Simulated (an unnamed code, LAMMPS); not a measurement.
**Structural relaxation of amorphous 64SiO2-25Y2O3-11Al2O3 (mol %) (164 atoms)**

Wanted: the relaxed structure of amorphous 64SiO2-25Y2O3-11Al2O3 (mol %) (164 atoms) and its electronic structure.

Program: the unnamed code. Level of theory: Kohn-Sham DFT, RPBE, PAW (set soft_2), plane waves. Results are calculated unless marked as measured.

Most raw output is cut from this account.

**1. Set-up**

The cell holds 164 atoms: 28 Si, 22 Y, 10 Al and 104 O. Cell: a = 13.202 Å, b = 13.202 Å, c = 13.202 Å, α = 90.0°, β = 90.0°, γ = 90.0°. 164 atoms (28 Si, 22 Er, 10 Al, 104 O) placed at random at 4.5 g/cm³, melted at 5000 K for 10 ps at fixed volume with the Morse and Coulomb pair potential with partial charges (Pedone, Malavasi, Menziani, Cormack and Segre, J. Phys. Chem. B 110, 11780 (2006)). Quenched from 5000 K to 300 K at 10 K/ps and fixed volume, held 10 ps at zero pressure, then minimised at fixed cell. Then Er was replaced by Y and the cell scaled by 1.01 (the potential has no terms for the new elements, so the cell is a start for a DFT relaxation).

Limits known from the start: The quench rate of 10 K/ps is many orders above laboratory rates, so the cell is likely richer in defects and strain than a real sample. The starting topology of bonds comes from the classical model. Only the Γ point is sampled, in a cell whose shortest periodic width is 13 Å.

**2. How the cell was made**

A classical potential makes the cell.

This step: classical MD, Morse and Coulomb pair potential with partial charges (Pedone, Malavasi, Menziani, Cormack and Segre, J. Phys. Chem. B 110, 11780 (2006)) (LAMMPS 22 Jul 2025 - Update 4).

Contents of in.lmp:

```
# melt-quench of Si28Er22Al10O104
units metal
atom_style charge
boundary p p p
region box block 0 13.3129 0 13.3129 0 13.3129
create_box 4 box
mass 1 28.0850   # Si
mass 2 167.2590   # Er
mass 3 26.9815   # Al
mass 4 15.9990   # O
create_atoms 1 random 28 422297 NULL overlap 1.5 maxtry 2000
create_atoms 2 random 22 422304 NULL overlap 1.5 maxtry 2000
create_atoms 3 random 10 422311 NULL overlap 1.5 maxtry 2000
create_atoms 4 random 104 422318 NULL overlap 1.5 maxtry 2000
pair_style hybrid/overlay pedone 5.5 coul/long 8.0
pair_coeff * * coul/long
pair_coeff 1 4 pedone 0.340554 2.006700 2.100000 1   # Si-O
pair_coeff 2 4 pedone 0.040448 2.294078 2.837722 3   # Er-O
pair_coeff 3 4 pedone 0.361581 1.900442 2.164818 0.9   # Al-O
pair_coeff 4 4 pedone 0.042395 1.379316 3.618701 22   # O-O
set type 1 charge 2.4
set type 2 charge 1.8
set type 3 charge 1.8
set type 4 charge -1.2
kspace_style pppm 1.0e-4
neigh_modify delay 0 every 1 check yes
thermo_style custom step time temp pe press density
thermo_modify norm yes
timestep 0.002
thermo 100
min_style cg
minimize 1e-4 1e-4 200 2000
reset_timestep 0
velocity all create 5000 422298 mom yes dist gaussian
# [... 14 lines left out ...]
thermo 1666
fix md all npt temp 300 300 0.2 iso 0 0 2
run 5000 post no
unfix md
thermo 100
min_style cg
minimize 0 1e-3 2000 20000
write_dump all custom glass.dump id type xs ys zs modify sort id
```

Launch:

```sh
$ lmp -in in.lmp -log none -nocite
```

**3. Single point at the start**

A single point comes first, to see the forces before anything moves.

Contents of input.yaml:

```yaml
crystal:
  lattice:
    - [13.20181, 0.0, 0.0]
    - [0.0, 13.20181, 0.0]
    - [0.0, 0.0, 13.20181]
  atoms:
    - { symbol: Si, position: [0.92464, 0.65927, 0.61618] }
    - { symbol: Si, position: [0.9873, 0.09729, 0.51946] }
    - { symbol: Si, position: [0.60416, 0.31958, 0.32244] }
    - { symbol: Si, position: [0.28724, 0.60462, 0.66442] }
    - { symbol: Si, position: [0.48493, 0.01968, 0.24647] }
    - { symbol: Si, position: [0.48172, 0.8072, 0.15232] }
    - { symbol: Si, position: [0.72525, 0.19061, 0.97458] }
    - { symbol: Si, position: [0.77383, 0.3113, 0.63893] }
    - { symbol: Si, position: [0.03684, 0.50389, 0.33061] }
    - { symbol: Si, position: [0.527, 0.812, 0.50247] }
    - { symbol: Si, position: [0.57662, 0.49329, 0.08679] }
    - { symbol: Si, position: [0.52854, 0.16669, 0.87097] }
    - { symbol: Si, position: [0.54361, 0.23335, 0.63486] }
    - { symbol: Si, position: [0.85443, 0.70628, 0.03133] }
    - { symbol: Si, position: [0.36757, 0.44895, 0.00487] }
    - { symbol: Si, position: [0.79942, 0.98019, 0.45207] }
    - { symbol: Si, position: [0.68745, 0.48828, 0.77379] }
    - { symbol: Si, position: [0.01768, 0.39958, 0.99091] }
    - { symbol: Si, position: [0.29089, 0.75596, 0.47039] }
    - { symbol: Si, position: [0.62875, 0.72751, 0.71982] }
    - { symbol: Si, position: [0.27882, 0.71976, 0.86783] }
    - { symbol: Si, position: [0.21684, 0.26298, 0.69487] }
    - { symbol: Si, position: [0.3018, 0.03719, 0.65405] }
    - { symbol: Si, position: [0.78214, 0.41931, 0.98879] }
    - { symbol: Si, position: [0.71828, 0.06589, 0.18081] }
    - { symbol: Si, position: [0.49602, 0.51548, 0.31874] }
    - { symbol: Si, position: [0.31431, 0.65488, 0.09822] }
    - { symbol: Si, position: [0.04982, 0.20751, 0.83611] }
    - { symbol: "Y", position: [0.68434, 0.65333, 0.46686] }
    - { symbol: "Y", position: [0.16006, 0.9556, 0.86836] }
    - { symbol: "Y", position: [0.2695, 0.19956, 0.95118] }
    - { symbol: "Y", position: [0.35872, 0.38461, 0.49973] }
    [... 126 atom lines left out ...]
    - { symbol: O, position: [0.26506, 0.08465, 0.33333] }
    - { symbol: O, position: [0.37635, 0.5297, 0.30974] }
    - { symbol: O, position: [0.04401, 0.40973, 0.41338] }
    - { symbol: O, position: [0.93934, 0.10571, 0.05383] }
    - { symbol: O, position: [0.6217, 0.22619, 0.92147] }
    - { symbol: O, position: [0.7119, 0.38335, 0.31777] }
kpoints:
  mp_grid: { grid: [1, 1, 1] }
hamiltonian:
  xc: rpbe
scf:
  occupations: { method: gaussian, width: 0.05 }
output:
  forces: true
  stress: true
  populations: true
  dos:
    method: { smearing: { sigma: 0.08 } }
    de: 0.1
    projected: { site_lists: { Al: [Al], O: [O], Si: [Si], "Y": ["Y"] } }
  eigenvalues: true
```

Launch:

```sh
$ dft run input.yaml --threads 4 --pin off --max-ram 8192MiB --backend cpu --events-out ev --progress --plain --runs-dir out
```

It took 72 s on 4 threads of Arm Neoverse V2, shared host; peak memory 3.9 GiB.

Read from the output:

```
free energy                                      : -167537.5263 eV
free energy per atom                             : -1021.5703 eV/atom
SCF cycles                                       : 11
pressure                                         : 4.364 GPa
r.m.s. force component                           : 0.7382 eV/Å
longest force                                    : 3.066 eV/Å
Fermi energy                                     : 7.264 eV
gap (highest filled to lowest empty level) : 3.518 eV
spilling of the projection                       : 0.008747
```

The r.m.s. force component of 0.74 eV/Å and the pressure of 4.4 GPa set the starting point.

Neighbours are counted within 2.12 Å (O-Si), 3.00 Å (O-Y), 2.23 Å (O-Al).

Length of the force by element and coordination:

```
element  coordination  atoms  mean length of the force (eV/Å)  spread  least   most
     Al           all     10                             1.05   0.651  0.396   2.23
      O           all    104                             1.18   0.550  0.188   3.07
      O             2     41                             1.27   0.685  0.188   3.07
      O             3     54                             1.18   0.393  0.229   2.10
      O             4      9                            0.804   0.500  0.292   1.80
     Si           all     28                             1.26   0.525  0.389   2.60
      Y           all     22                            0.922   0.495  0.218   2.46
      Y             5      7                            0.900   0.321  0.526   1.45
      Y             6     12                             1.07   0.538  0.447   2.46
      Y             7      3                            0.377   0.113  0.218  0.477
```

**4. Cell and atoms relaxed**

Cell and atoms are freed together, to release stress as well as forces.

input.yaml, the sections that differ from step 3:

```yaml
output:
  forces: true
relax:
  f_tol: 0.03
  max_steps: 177
  cell: {}
# crystal, kpoints, hamiltonian, scf: as in step 3
```

Wall time 13 min (4 threads); peak memory 3.9 GiB.

Relaxation path:

```
step  energy less that of the first step (eV)  largest force component (eV/Å)  pressure (GPa)  volume (Å³)
   1                                   0.0000                          2.4870            4.36      2300.91
   2                                  -4.0447                          1.5926            2.71      2325.30
   3                                  -5.4693                          0.9424            0.36      2361.87
   4                                  -6.4052                          0.2745           -0.06      2368.06
   5                                  -6.6019                          0.2925            0.04      2367.24
   6                                  -6.6050                          0.2209           -0.04      2365.73
   7                                  -6.6624                          0.0774            0.03      2366.73
   8                                  -6.6650                          0.0571           -0.02      2367.33
   9                                  -6.6780                          0.0692            0.03      2365.29
  10                                  -6.6788                          0.0413           -0.02      2366.13
  11                                  -6.6831                          0.0360            0.01      2365.12
  12                                  -6.6823                          0.0329            0.00      2365.37
  13                                  -6.6838                          0.0116            0.00      2365.21
 14*                                  -6.9708                          0.0122            0.22      2365.21
  15                                  -6.9576                          0.0450           -0.10      2373.50
  16                                  -6.9669                          0.0280           -0.02      2371.54
 17*                                  -6.9795                          0.0279           -0.02      2371.54
```

Relaxation steps marked * repeat the geometry before them on a plane-wave basis chosen anew for their cell, so energy and pressure can jump there. Relaxation steps 6, 12 were tried and not accepted.

```
     cell as run  before   after  change
           a (Å)  13.202  13.440  +1.8 %
           b (Å)  13.202  13.291  +0.7 %
           c (Å)  13.202  13.295  +0.7 %
           α (°)   90.00   88.57  -1.6 %
           β (°)   90.00   87.48  -2.8 %
           γ (°)   90.00   88.88  -1.2 %
volume (Å³/atom)   14.03   14.46  +3.1 %
```

The atoms that moved most (Å, as changes of fractional coordinates times the final cell):

```
atom      dx      dy      dz  length
O148  -0.348  -0.376   0.180   0.543
O137   0.382   0.191  -0.193   0.469
 O69   0.196  -0.122   0.392   0.455
O116  -0.009  -0.306  -0.302   0.430
 O76   0.170  -0.290   0.230   0.407
O134  -0.299  -0.065  -0.266   0.406
O129   0.328  -0.175   0.111   0.388
 Y30  -0.374  -0.008  -0.081   0.383
```

The relaxation changed the energy by -42.6 meV/atom, and atoms moved by 0.22 Å r.m.s., 0.54 Å at most.

**5. Distances and neighbours after relaxation**

Bonds before and after, by the cutoffs listed below:

```
pair  bonds before  bonds after  mean before (Å)  mean after (Å)  spread before (Å)  spread after (Å)
O-Si           112          112            1.628           1.654              0.042             0.036
 O-Y           128          127            2.353           2.346              0.171             0.176
O-Al            40           40            1.760           1.789              0.049             0.053
```

Density 3.27 g/cm³, 14.46 Å³ an atom.

g(r), total and by pair (bins of 0.2 Å):

```
r (Å)  total   O-O   O-Si   O-Y  O-Al  Si-Si  Si-Y
 1.50   0.20  0.00   0.92  0.00  0.00   0.00  0.00
 1.70   3.21  0.00  12.39  0.00  6.82   0.00  0.00
 1.90   0.35  0.00   0.00  0.00  4.51   0.00  0.00
 2.10   0.32  0.00   0.00  1.88  0.00   0.00  0.00
 2.30   0.93  0.00   0.00  5.45  0.00   0.00  0.00
 2.50   0.50  0.53   0.00  1.62  0.00   0.00  0.00
 2.70   1.57  3.65   0.00  0.56  0.12   0.00  0.00
 2.90   0.76  1.57   0.00  0.15  0.11   0.85  0.52
 3.10   1.02  1.52   0.10  0.21  0.87   3.49  0.82
 3.30   0.81  0.94   0.47  0.34  0.50   2.03  2.07
 3.50   1.02  0.92   1.10  0.50  1.09   0.00  3.23
 3.70   0.97  0.70   1.18  0.81  1.32   0.17  1.94
 3.90   0.99  0.63   1.52  0.97  1.30   0.16  1.31
 4.10   1.08  0.64   1.77  1.00  1.89   0.56  0.46
 4.30   1.19  0.84   1.88  1.35  1.77   0.52  0.58
 4.50   1.04  0.85   1.16  1.39  1.30   1.66  0.60
 4.70   0.99  0.90   0.99  1.48  0.71   1.20  0.42
 4.90   1.09  1.21   0.73  1.37  0.57   2.29  1.33
 5.10   1.09  1.40   0.62  1.14  0.83   1.03  1.12
 5.30   1.01  1.27   0.75  0.82  0.77   1.38  0.75
 5.50   0.94  1.15   0.80  0.81  0.75   0.87  0.82
 5.70   0.94  1.01   0.90  0.76  0.81   0.81  1.08
 5.90   0.89  0.85   1.10  0.70  0.73   1.11  1.02
 6.10   0.98  0.96   1.07  0.80  1.17   1.11  1.35
 6.30   1.02  0.83   1.16  1.09  1.23   0.72  1.19
 6.50   0.93  0.81   1.04  0.99  1.19   0.74  0.87
```

Bonds by pair of elements; cutoffs follow the first minimum of g(r), held within bounds set by covalent radii, and pairs that aren't listed don't count as bonded:

```
pair A-B  cutoff (Å)  bonds  mean length (Å)  spread (Å)  shortest (Å)  B about A  A about B
    O-Si        2.12    112             1.65       0.036          1.57       1.08          4
     O-Y           3    127             2.35       0.176          2.09       1.22       5.77
    O-Al        2.27     40             1.79       0.053          1.69      0.385          4
```

How many atoms have how many bonded neighbours:

```
element  mean   2   3   4  5   6  7
     Al     4   0   0  10  0   0  0
      O  2.68  42  53   9  0   0  0
     Si     4   0   0  28  0   0  0
      Y  5.77   0   0   0  8  11  3
```

Bond angles, per cent of each kind in bins of 5°:

```
angle (°)  O-Y-O  O-Si-O  Si-O-Y  Y-O-Y  O-Al-O
    55–60    0.3     0.0     0.0    0.0     0.0
    60–65    2.9     0.0     0.0    0.0     0.0
    65–70    4.5     0.0     0.0    0.0     0.0
    70–75    7.8     0.0     0.0    0.0     0.0
    75–80    9.4     0.0     0.0    0.0     0.0
    80–85    9.1     0.0     0.0    1.3     0.0
    85–90    9.4     0.0     4.4    4.0     0.0
    90–95    8.1     0.0     8.8    5.3     3.3
   95–100    6.5     4.2     5.5   17.3    11.7
  100–105    4.5    16.1     5.5   18.7    20.0
  105–110    3.6    33.3     2.2   13.3    18.3
  110–115    3.6    33.9     7.7   10.7    20.0
  115–120    3.9     8.9    12.1    2.7    13.3
  120–125    2.3     3.0     7.7    6.7    10.0
  125–130    2.3     0.6    12.1    9.3     1.7
  130–135    3.2     0.0     6.6    5.3     1.7
  135–140    2.9     0.0     8.8    4.0     0.0
  140–145    1.9     0.0     6.6    0.0     0.0
  145–150    4.2     0.0     1.1    0.0     0.0
  150–155    1.6     0.0     4.4    1.3     0.0
  155–160    2.3     0.0     3.3    0.0     0.0
  160–165    1.9     0.0     3.3    0.0     0.0
  165–170    0.6     0.0     0.0    0.0     0.0
  170–175    1.6     0.0     0.0    0.0     0.0
  175–180    1.3     0.0     0.0    0.0     0.0
```

Bond angles (no mean is given where the spread exceeds 20°):

```
 angle  count  mean (°)  spread (°)
 O-Y-O    308         -           -
O-Si-O    168       109         5.2
Si-O-Y     91       122        19.9
 Y-O-Y     75       110        14.3
O-Al-O     60       109         8.9
```

Oxygen atoms by the number of network formers (Si, P, Ge, B, Al, As, Ga) bound to them:

```
network formers bound to O  O atoms  per cent
                         0        6       5.8
                         1       48      46.2
                         2       46      44.2
                         3        4       3.8
```

Network units: each former by its oxygen neighbours and how many of them bridge to another former:

```
former  O neighbours  bridging O  atoms
    Si             4           0      2
    Si             4           2     10
    Si             4           3     13
    Si             4           4      3
    Al             4           2      2
    Al             4           3      3
    Al             4           4      5
```

Bond length by coordination (bonds to H left out):

```
element  coordination  atoms  mean bond length (Å)
      O             2     42                  1.73
      O             3     53                  2.05
      O             4      9                  2.32
      Y             5      8                  2.29
      Y             6     11                  2.35
      Y             7      3                  2.43
```

First main peaks of g(r), for some of the pairs, lie near 2.7 Å (O-O), 1.6 Å (O-Si), 2.3 Å (O-Y), 1.8 Å (O-Al) and 3.1 Å (Si-Si). With the cutoffs above, all Al atoms have 4, 51 % of O atoms have 3, all Si atoms have 4 and 50 % of Y atoms have 6 bonded neighbours. Counting bonds to Si and Al alone, not to Y, 44 % of the oxygens join two of these atoms and 46 % one; 4 % join three; 6 % join none. The commonest Si unit has 4 oxygens, 3 of them shared with other formers (13 of 28 atoms).

(Continued in part 2 of 2.)

[Logs are printed without paths, hosts, clocks, repeated set-up lines and the standing remarks that a program may print on its own settings, such as how far it seeks lower states.]

[Hosts, paths, dates, database ids (printed as entryN), source tags and the programs' standing remarks are cut or masked in the printed files.]
